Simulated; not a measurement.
In doubt: one-shot GW on d or f shells is unsure, so the values of those runs are not to be relied on.

Two G0W0 runs on CdCu2GeSe4 (I-42m).

The structure is tetragonal, space group I-42m (No. 121). Conventional cell: a = 5.748 Å, b = 5.748 Å, c = 11.053 Å, α = 90.00°, β = 90.00°, γ = 90.00°. Cd has 4 Se at 2.65 Å nearest. Nearest to Cu lie 4 Se at 2.41 Å. Nearest to Ge lie 4 Se at 2.38 Å. Se has 1 Ge at 2.38 Å and 2 Cu at 2.41 Å and 1 Cd at 2.65 Å nearest. Farther neighbours and most contacts between anions are not listed.

```yaml
crystal:
  lattice:
    - [-2.87410, 2.87410, 5.52665]
    - [2.87410, -2.87410, 5.52665]
    - [2.87410, 2.87410, -5.52665]
  atoms:
    - { symbol: Cd, position: [0.00000, 0.00000, 0.00000] }
    - { symbol: Cu, position: [0.25000, 0.75000, 0.50000] }
    - { symbol: Cu, position: [0.75000, 0.25000, 0.50000] }
    - { symbol: Ge, position: [0.50000, 0.50000, 0.00000] }
    - { symbol: Se, position: [0.40420, 0.40420, 0.54100] }
    - { symbol: Se, position: [0.59580, 0.13680, 0.00000] }
    - { symbol: Se, position: [0.86320, 0.86320, 0.45900] }
    - { symbol: Se, position: [0.13680, 0.59580, 0.00000] }
```

The cell and positions come from the Crystallography Open Database and are kept as given unless a step says otherwise.

The first (start r2SCAN, 4×4×4 mesh, 919 empty bands, screening to 170 eV, PAW set soft_1 files; 1 × NVIDIA GB200 (shared by 2 runs) with 24 threads of Arm Neoverse V2, shared host) gave, on its mesh: starting gap 0.24 eV, G0W0 gap 0.33 eV, RPA ε∞ (mean) 88.02, 96 s.

Question: The second changes empty bands from 919 to 427 and screening cutoff (eV) from 170.0 to 102. What does it give?

It gave: starting gap 0.24 eV, G0W0 gap 0.44 eV, RPA ε∞ (mean) 88.04, 28 s. The G0W0 gap moves by +0.11 eV, +0.00 eV from the start and +0.11 eV from the correction. Σc changes by +0.06 eV at the valence top and +0.17 eV at the conduction bottom, and Σx − Vxc between them by +0.00 eV.

Limits: not at the basis limit; mesh may overstate the screening; d shell near the gap, gap tends to lie low; no spin-orbit coupling; coarse k mesh.

[Paths, hosts, dates, memory and timing lines, banners, echoed tables and standing remarks are left out of the program output.]

[Logs are printed without paths, hosts, clocks, repeated set-up lines and the standing remarks that a program may print on its own settings, such as how far it seeks lower states.]

[Runs of the session that timed out or met a known fault of the program may be left out.]

[Cells called generated may have been cut or substituted from an entry of the Crystallography Open Database or the Materials Project.]

[Hosts, paths, dates, database ids (printed as entryN), source tags and the programs' standing remarks are cut or masked in the printed files.]
